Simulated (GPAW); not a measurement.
Consider Ca2NF (R-3m).

```xyz
4
Lattice="1.7717 1.0229 5.8215 -1.7717 1.0229 5.8215 0.0000 -2.0458 5.8215" Properties=species:S:1:pos:R:3 pbc="T T T"
Ca    0.0000    0.0000   12.8993
Ca    0.0000    0.0000    4.5653
F     0.0000    0.0000    8.7323
N     0.0000    0.0000    0.0000
```

Absorber: atom 3, with 6 Ca at 2.63 Å (octahedral, site symmetry -3m). Method: GPAW, LDA, full core hole (charged cell), 16-atom cell with 7.1 Å between holes, 4×4×4 k points, dipole transitions, Gaussian full width 0.9 eV up to 4 eV, rising linearly to 3.5 eV at 25 eV.

What does the F K edge look like?

Main maxima up to 24 eV above the zero (height): 2.0 eV (2.33), 3.0 eV (2.31), 6.1 eV (1.11), 13.2 eV (0.67) and 19.6 eV (2.03). A K edge sees empty p states on the absorber. The total-energy difference plus the lowest empty eigenvalue puts the zero at 689.92 eV. One term is added: -9.89 eV, since the hole is spin-paired here and a spin-polarised one costs that much less in the free atom (computed apart). The photon energy is then 680.03 eV. The functional and the charged cell's background leave an error in such absolute values: in the free atom LDA prices this hole 4.7 eV below PBE (computed apart), and PBE is itself good to a few eV.

The F K spectrum (energy from the lowest empty level; intensity scaled to a mean of 1 over the first 20 eV; polarised curves are means over the symmetry-equivalent atoms):

```
E (eV)  isotropic  ε ⊥ c  ε ∥ c
  -2.0       0.00   0.00   0.00
  -1.5       0.00   0.00   0.00
  -1.0       0.00   0.00   0.00
  -0.5       0.00   0.00   0.00
   0.0       0.02   0.02   0.01
   0.5       0.10   0.13   0.04
   1.0       0.48   0.65   0.14
   1.5       1.67   2.21   0.61
   2.0       2.33   2.81   1.37
   2.5       2.15   2.31   1.84
   3.0       2.31   2.34   2.26
   3.5       1.92   1.35   3.06
   4.0       1.35   0.60   2.86
   4.5       0.90   0.55   1.59
   5.0       0.83   0.75   0.99
   5.5       0.99   0.89   1.19
   6.0       1.10   0.97   1.37
   6.5       1.06   1.09   1.02
   7.0       0.94   1.14   0.53
   7.5       0.83   1.06   0.36
   8.0       0.79   0.93   0.52
   8.5       0.76   0.77   0.75
   9.0       0.66   0.59   0.80
   9.5       0.52   0.43   0.70
  10.0       0.41   0.31   0.59
  10.5       0.34   0.27   0.49
  11.0       0.33   0.30   0.38
  11.5       0.37   0.40   0.30
  12.0       0.46   0.54   0.29
  12.5       0.58   0.70   0.33
  13.0       0.66   0.79   0.40
  13.5       0.65   0.75   0.46
  14.0       0.59   0.63   0.49
  14.5       0.53   0.54   0.49
  15.0       0.53   0.55   0.50
  15.5       0.60   0.64   0.52
  16.0       0.73   0.80   0.59
  16.5       0.89   0.98   0.71
  17.0       1.07   1.17   0.89
  17.5       1.29   1.36   1.14
  18.0       1.53   1.57   1.45
  18.5       1.76   1.77   1.74
  19.0       1.94   1.93   1.97
  19.5       2.02   2.00   2.07
  20.0       2.00   1.97   2.04
  20.5       1.88   1.85   1.93
  21.0       1.68   1.64   1.76
  21.5       1.45   1.39   1.58
  22.0       1.21   1.13   1.39
  22.5       0.99   0.89   1.21
  23.0       0.81   0.69   1.03
  23.5       0.66   0.55   0.87
  24.0       0.55   0.46   0.73
  24.5       0.48   0.41   0.62
  25.0       0.45   0.40   0.55
  25.5       0.45   0.41   0.51
  26.0       0.48   0.46   0.52
  26.5       0.53   0.53   0.54
  27.0       0.60   0.61   0.59
  27.5       0.68   0.70   0.64
  28.0       0.74   0.77   0.68
  28.5       0.78   0.82   0.71
```

The mesh is coarse (0.27 Å⁻¹ between points), so small maxima may be mesh ripples. Lifetime broadening is put in by hand, and intensities beyond about 20 eV depend on it and on the partial waves. The structure is a computed Materials Project entry and may be a hypothetical form.

Measured cost of the runs behind these results (GPAW, LDA, Ca2NF, cutoff 500 eV), all on 4 MPI ranks of Arm Neoverse V2, shared host:

| run | atoms | k-mesh | spectrum's k-mesh | empty bands | core hole | wall time |
| --- | --- | --- | --- | --- | --- | --- |
| SCF | 4 | 8×8×8 | – | – | – | 36 s |
| core-level spectrum | 16 | 3×3×3 | 4×4×4 | 153 | FCH | 4.8 min |

[Banner, clock and machine lines of the logs are left out without a mark of their own.]

[Logs are printed without paths, hosts, clocks, repeated set-up lines and the standing remarks that a program may print on its own settings, such as how far it seeks lower states.]

[Hosts, paths, dates, database ids (printed as entryN), source tags and the programs' standing remarks are cut or masked in the printed files.]

[Lists of maxima count a maximum above −3 eV only where it reaches 4 % of the highest in the window and stands out from its surroundings by 2 % of it (1.5 % where it reaches 55 %); shoulders and weaker maxima are passed over, and of the rest the first, up to two pre-edge ones and the few strongest are named.]
